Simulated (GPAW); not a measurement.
Consider SrCrO3 (Pm-3m).

```xyz
10
Lattice="3.8932 3.8932 0.0000 0.0000 3.8932 3.8932 3.8932 0.0000 3.8932" Properties=species:S:1:pos:R:3 pbc="T T T"
Sr    1.9466    1.9466    1.9466
Sr    5.8398    5.8398    5.8398
Cr    0.0000    0.0000    0.0000
Cr    3.8932    3.8932    3.8932
O     3.8932    3.8932    1.9466
O     3.8932    3.8932    5.8398
O     3.8932    1.9466    3.8932
O     3.8932    5.8398    3.8932
O     1.9466    3.8932    3.8932
O     5.8398    3.8932    3.8932
```

Absorber: atom 3, with 6 O at 1.95 Å (octahedral, site symmetry m-3m). Method: GPAW, LDA + U (Cr 3 eV), excited-electron core hole (neutral cell), 10-atom cell with 5.5 Å between holes, 6×6×6 k points, dipole transitions, Gaussian full width 1.08 eV up to 4 eV, rising linearly to 3.5 eV at 25 eV.

Q: Where do the maxima of the Cr K edge fall?

Main maxima up to 30 eV above the zero (height): 5.5 eV (0.29), 15.7 eV (3.31), 19.6 eV (2.48) and 23.3 eV (2.33). A K edge sees empty p states. The first eV above the zero hold little dipole weight, as the lowest empty bands are of d character; the main edge, of 4p character, rises through 0.6 near 13 eV above the zero. The total-energy difference is 5970.35 eV. The tabulated edge of the element is 5989 eV. The functional leaves an error in such absolute values: in the free atom LDA prices this hole 14.7 eV below PBE (computed apart), and PBE is itself good to a few eV.

The Cr K spectrum (energy from the lowest empty level; intensity scaled to a mean of 1 over the first 20 eV):

```csv
E (eV),intensity
-2.00,0.00
-1.25,0.00
-0.50,0.00
0.25,0.00
1.00,0.02
1.75,0.05
2.50,0.10
3.25,0.16
4.00,0.16
4.75,0.20
5.50,0.29
6.25,0.16
7.00,0.08
7.75,0.14
8.50,0.13
9.25,0.11
10.00,0.09
10.75,0.10
11.50,0.19
12.25,0.45
13.00,0.95
13.75,1.71
14.50,2.59
15.25,3.20
16.00,3.29
16.75,2.98
17.50,2.61
18.25,2.43
19.00,2.45
19.75,2.48
20.50,2.39
21.25,2.27
22.00,2.24
22.75,2.30
23.50,2.32
24.25,2.24
25.00,2.05
25.75,1.83
26.50,1.63
27.25,1.53
28.00,1.57
28.75,1.73
29.50,1.92
30.25,2.07
31.00,2.11
31.75,2.01
```

The hole lies in one spin channel, while the script sums the empty states of both and takes the lower zero; where the two channels are split, this blurs and shifts the curve. The unit cell's mesh shows no gap over 0.35 eV. That is right for a metallic compound; for a small-gap or correlated insulator it would be the fault of the functional or of the assumed magnetic order, and the hole would be screened too well. Quadrupole 1s→3d transitions, which feed the pre-edge, are not in the dipole spectrum. The spins start antiferromagnetically in a simple order, which needn't be the measured one; gap and edge can depend on it. The holes are only 5.5 Å apart, so the shape is probably not converged with cell size; no larger cell was run here. Lifetime broadening is put in by hand, and intensities beyond about 20 eV depend on it and on the partial waves. The structure is a computed Materials Project entry and may be a hypothetical form.

Run times and hardware (GPAW, LDA+U, spin-polarised, SrCrO3, 10 atoms, k-mesh 6×6×6, cutoff 500 eV), all on 4 MPI ranks of Intel Xeon 6975P-C (Granite Rapids), shared host:

| run | spectrum's k-mesh | empty bands | core hole | wall time |
| --- | --- | --- | --- | --- |
| SCF | – | – | – | 43 s |
| core-level spectrum | 6×6×6 | 83 | XCH | 1.7 min |

[Banner, clock and machine lines of the logs are left out without a mark of their own.]

[Logs are printed without paths, hosts, clocks, repeated set-up lines and the standing remarks that a program may print on its own settings, such as how far it seeks lower states.]

[Hosts, paths, dates, database ids (printed as entryN), source tags and the programs' standing remarks are cut or masked in the printed files.]

[Lists of maxima count a maximum above −3 eV only where it reaches 4 % of the highest in the window and stands out from its surroundings by 2 % of it (1.5 % where it reaches 55 %); shoulders and weaker maxima are passed over, and of the rest the first, up to two pre-edge ones and the few strongest are named.]
